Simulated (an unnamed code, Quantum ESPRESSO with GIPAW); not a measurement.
**Li2O: NMR parameters from first principles**

What would the 7Li NMR spectrum of Li2O look like, and which site gives which line?

Calculated with Quantum ESPRESSO with GIPAW 8.0dev (patched build); DFT, PBE, plane-wave PAW (pslibrary 1.0.0 recipes), scalar-relativistic, GIPAW; a patched development version of the program.

Most raw output is cut from this account.

## Step 1: Starting point

Symmetry: R-3m, No. 166, trigonal system. Conventional cell: a = 3.624 Å, b = 3.624 Å, c = 7.970 Å, α = 90.00°, β = 90.00°, γ = 120.00°. O has 8 Li at 1.97 to 2.20 Å nearest. Li has 4 O at 1.97 to 2.20 Å nearest. Farther neighbours and most contacts between anions are not listed.

The cell is an entry of the Crystallography Open Database; it need not be the form that is stable at ambient conditions. A first single point, before any relaxation, gave a pressure of -10.1 GPa: the cell is larger than this functional's rest cell.

This structure had its atoms relaxed beforehand (DFT, PBE, plane-wave PAW, default files (PAW set soft_2), scalar-relativistic, the unnamed code), starting from the database entry, since shieldings follow bond lengths closely.

## Step 2: Ground state

GIPAW is a response on top of the ground state, so the wavefunctions come first. Their errors pass straight into the induced current, hence the tight threshold. No empty states are asked for: the response is solved without them. The mesh has a spacing of 0.36 Å⁻¹ at most. The PAW files were made with ld1.x from the pslibrary 1.0.0 recipes, with GIPAW reconstruction switched on.

Contents of scf.in:

```
&control
  calculation = 'scf'
  prefix = 'x'
  outdir = './tmp/'
  pseudo_dir = './'
/
&system
  ibrav = 0
  nat = 3
  ntyp = 2
  ecutwfc = 55
  ecutrho = 330
  nbnd = 6
/
&electrons
  conv_thr = 1.0d-10
  mixing_beta = 0.7
  electron_maxstep = 100
/
ATOMIC_SPECIES
  O 15.999 O.pbe-n-kjpaw_psl.1.0.0-gipaw.UPF
  Li 6.940 Li.pbe-sl-kjpaw_psl.1.0.0-gipaw.UPF
CELL_PARAMETERS angstrom
  1.81200000 1.04615869 2.65666667
  -1.81200000 1.04615869 2.65666667
  0.00000000 -2.09231738 2.65666667
ATOMIC_POSITIONS crystal
  O -0.00000000 -0.00000000 -0.00000000
  Li 0.75298835 0.75298835 0.75298835
  Li 0.24701165 0.24701165 0.24701165
K_POINTS automatic
  6 6 6 0 0 0
```

Started as:

```sh
$ mpirun -np 2 pw.x -nk 2 -in scf.in > scf.out
```

It converged in 31 cycles to an estimated accuracy of 3e-11 Ry, on 32 irreducible k-points.

## Step 3: Shieldings

The job finds the current that a weak uniform field induces (applied as a long wave, q_gipaw) and the field that this current makes at each nucleus. On atoms with p or d valence electrons much of the paramagnetic part arises close to the nucleus, where the PAW partial waves rebuild the true states. pawproj makes the reconstruction use the PAW data sets' own projectors.

Contents of nmr.in:

```
&inputgipaw
  job = 'nmr'
  prefix = 'x'
  tmp_dir = './tmp/'
  restart_mode = 'from_scratch'
  verbosity = 'low'
  q_gipaw = 0.01
  spline_ps = .true.
  conv_threshold = 1.0d-14
  use_nmr_macroscopic_shape = .true.
  pawproj(1) = .true.
  pawproj(2) = .true.
/
```

Started as:

```sh
$ mpirun -np 2 gipaw.x -nk 2 -in nmr.in > nmr.out
```

The f-sum rule is met to 0.0014 of 9.4 (0.01 %). Converged shieldings require that this miss be small, but a small miss does not prove them. gipaw.x warns that with these symmetry operations the susceptibility and the shape term are unreliable; the other terms are not touched.

From the symmetric part of each tensor, with principal values σ11 ≤ σ22 ≤ σ33: σ_iso is their mean, the span is σ33 − σ11 and the skew 3(σ_iso − σ22)/span. (gipaw.x prints an anisotropy in another convention.)

```tsv
site	atom no.	atoms in cell	σ_iso (ppm)	span (ppm)	skew
O	1	1	184.5	7.0	-1.00
Li	2	2	79.58	3.51	1.00
```

The printed totals hold a macroscopic shape term of 5.5 ppm, which is taken off the shieldings here and below (some reference lines add a sphere's term back, as they say). It is the term of a spherical sample, from the valence susceptibility, a rough estimate, since the susceptibility converges slowly and lacks part of the PAW terms, above all in hexagonal and trigonal cells. Differences within the crystal don't depend on it, but shieldings of different compounds can't be compared to better than a few ppm without it.

An axis of order three or more runs through O and Li, so two principal values coincide and the skew is ±1. In this run the largest span is that of O (site symmetry -3m), with principal values 179.9, 186.9 and 186.9 ppm.

How the isotropic values are made up (ppm). The core part is that of the free atom's core; bare is the current of the smooth valence states; the last two are what the PAW spheres add to the diamagnetic and the paramagnetic current:

```tsv
site	core	bare	reconstruction, dia	reconstruction, para
O	271.1	50.8	17.1	-154.4
Li	0.0	12.3	70.1	-2.8
```

## Step 4: Field gradients

7Li and 17O have a quadrupole moment, which couples to the field gradient and broadens the lines. The gradient is a property of the ground-state density and needs no response; it is taken from a second code that counts the whole PAW charge. C_Q = eQV_zz/h, with Q = -0.0401 barn for 7Li, -0.02558 barn for 17O.

This step: DFT, PBE, plane-wave PAW, default files (PAW set soft_2), scalar-relativistic, field gradients (unnamed code), on the same atoms.

Contents of input.yaml:

```yaml
crystal:
  lattice:
    - [1.812, 1.0461586878, 2.6566666667]
    - [-1.812, 1.0461586878, 2.6566666667]
    - [0.0, -2.0923173755, 2.6566666667]
  atoms:
    - { symbol: O, position: [0.0, 0.0, 0.0] }
    - { symbol: Li, position: [0.7529883533, 0.7529883533, 0.7529883533] }
    - { symbol: Li, position: [0.2470116467, 0.2470116467, 0.2470116467] }
kpoints:
  mp_grid: { grid: [6, 6, 6] }
scf:
  occupations: { method: fixed }
hamiltonian:
  xc: pbe
output:
  forces: false
  stress: false
  efg: { quadrupole_moments_barn: { O: -0.02558, Li: -0.0401 } }
```

Started as:

```sh
$ dft run input.yaml --threads 2 --pin off --max-ram 4096MiB --backend cpu --events-out ev --progress --plain --runs-dir out
```

It took 0.38 s on 2 threads; peak memory 0.26 GiB.

gipaw.x (job efg) gives them too; on PAW files it lacks the augmentation charge of neighbouring atoms. V_zz in 10²¹ V/m²:

```tsv
site	unnamed code	gipaw.x	η_Q, first	η_Q, second
O	-2.176	-2.003	0.00	0.00
Li	-0.113	-0.091	0.00	0.00
```

Among gradients over 0.05 the ratio is farthest from one on Li, by 20 %; the first column is used below.

Among nuclei of half-integer spin the second-order effect is largest for 17O on O (spin 5/2, C_Q 1.35 MHz): at 9.4 T it moves the centre of gravity of the MAS line by -3.7 ppm from δ_iso, and by a quarter of that at twice the field, by δ_Q = −(3/40)(C_Q/ν0)²(1 + η²/3)[I(I+1) − 3/4]/[I²(2I−1)²] × 10⁶ ppm with ν0 = 54.3 MHz.

## Step 5: From shieldings to shifts

A shielding is counted from the bare nucleus and a shift from a reference compound, with the opposite sign. Here the reference is a mean over several measured solids, with the slope held at one.

Shifts follow from reference lines fitted to measured solids with this functional and these files. 7Li: δ = (88.36 − σ), zero at aqueous Li+, fitted to 4 measured values, from Li2S, LiBr, LiCl and LiF, with a scatter of 1.00 ppm r.m.s. (this compound left out), with σ taken with the shape term of a sphere (5.5 ppm here). Kinds of site that fitted badly were split off after the misses were seen, so the scatter is that of the points kept.

Covalently bonded atoms count as neighbours within 1.18 times the sum of their radii. Otherwise a cation's neighbours lie within 1.2 times its shortest bond (1.3 for large cations, each anion's radius taken off where they differ), and an anion's are the cations that count it.

```tsv
site	atom no.	atoms in cell	surroundings	bonds (Å)	δ_iso (ppm)	C_Q (MHz)	η_Q
O	1	1	bound to Li8	1.97 to 2.20	-	1.35	0.00
Li	2	2	LiO4	1.97 to 2.20	3.27	0.110	0.00
```

Simulated spectrum, 7Li fast MAS, 9.4 T (155.6 MHz), central transition to second order, lines broadened by 0.5 ppm; rigid lattice, with dipolar and J couplings and satellite transitions left out: a single narrow line at 3.26 ppm.

Simulated spectrum: 17O fast MAS, 14.1 T (81.4 MHz), central transition to second order, lines broadened by 1.5 ppm; the axis counts ppm from the isotropic position of O, as −Δσ; rigid lattice, with dipolar and J couplings and satellite transitions left out.

offset (ppm), intensity and a bar:
```
      5.6       0.00 
      5.1       0.00 
      4.6       0.01 
      4.1       0.01 
      3.6       0.01 
      3.1       0.01 
      2.7       0.01 
      2.2       0.02 
      1.7       0.02 #
      1.2       0.04 #
      0.8       0.08 ##
      0.3       0.22 ######
     -0.2       0.51 ###############
     -0.7       0.85 #########################
     -1.2       0.99 ##############################
     -1.3       1.00 ##############################
     -1.6       0.99 ##############################
     -2.1       0.90 ###########################
     -2.6       0.72 ######################
     -3.1       0.44 #############
     -3.6       0.23 #######
     -4.0       0.12 ####
     -4.5       0.06 ##
     -5.0       0.03 #
     -5.5       0.02 #
     -5.9       0.01 
     -6.4       0.01 
     -6.9       0.01 
     -7.4       0.01 
     -7.9       0.01 
     -8.4       0.00 
     -8.8       0.00 
     -9.3       0.00 
     -9.8       0.00 
    -10.2       0.00
```

Most prominent maxima (ppm: height): -1.3: 1.00.

## Step 6: Other settings and structures

Each row names what was changed: the structure as given shows what the relaxation did; another cell volume at fixed fractional coordinates shows the pull of bond length; another mesh tests the sampling of the zone; another functional shows how far the paramagnetic term hangs on the exchange-correlation form; another file of one element tests how much hangs on the way the file is built.

Changes of σ_iso (ppm) against the run above (PBE, cutoffs 55 and 330 Ry, mesh 6×6×6). A run is marked as doubtful where the f-sum miss passes 0.015 electrons, or that much for each three atoms in larger cells (with Tl, Pb, Hg, Bi or Sn a third of that, or a mesh spacing over 0.26 Å⁻¹), or where the susceptibility is unphysically large.

```tsv
run	f-sum miss	O	Li
structure as given	0.0015	+0.0	+0.03
volume × 1.040	0.0014	-3.0	+0.36
mesh 3×3×3 (marked)	0.13	-60.7	-0.27
revPBE	0.0014	+9.2	+0.56
file Li.pbe-s-kjpaw, cutoffs 115 and 690 Ry	0.0012	-0.2	-0.07
```

The largest move is -60.7 ppm, on O, from mesh 3×3×3.

## Step 7: What came out

| Quantity | Value |
| --- | --- |
| 7Li shift | 3.27 ppm |
| 7Li size of C_Q | 0.110 MHz |
| 17O shielding without shape term | 184.5 ppm |
| 17O size of C_Q | 1.35 MHz |

In words: 7Li has one site (LiO4), with isotropic shift 3.27 ppm and C_Q 0.11 MHz. A finer mesh and a higher cutoff were not carried through on these files. The largest change with the functional is 9.2 ppm in absolute shielding; part of that drops out once each functional has its own reference line. In PBE checks against another PAW code, field gradients made this way came out 2 to 6 % larger on O (three silicas and corundum) and 10 % smaller on Al (corundum alone). This build of gipaw.x prints that it is not audited and that its numbers are no references by themselves. It also reports spline_ps as false although the input sets it; why was not traced. The sphere term behind these shifts is unreliable in hexagonal and trigonal cells, by up to a few ppm. pw.x warned of eigenvalues not converged in some cycles of 4 ground-state runs, which then met the threshold.

[Logs are printed without paths, hosts, clocks, repeated set-up lines and the standing remarks that a program may print on its own settings, such as how far it seeks lower states.]

[Hosts, paths, dates, database ids (printed as entryN), source tags and the programs' standing remarks are cut or masked in the printed files.]

[Where no reference line passes its bar on scatter, no shift is given, so a measured shift of this compound may stand uncompared.]
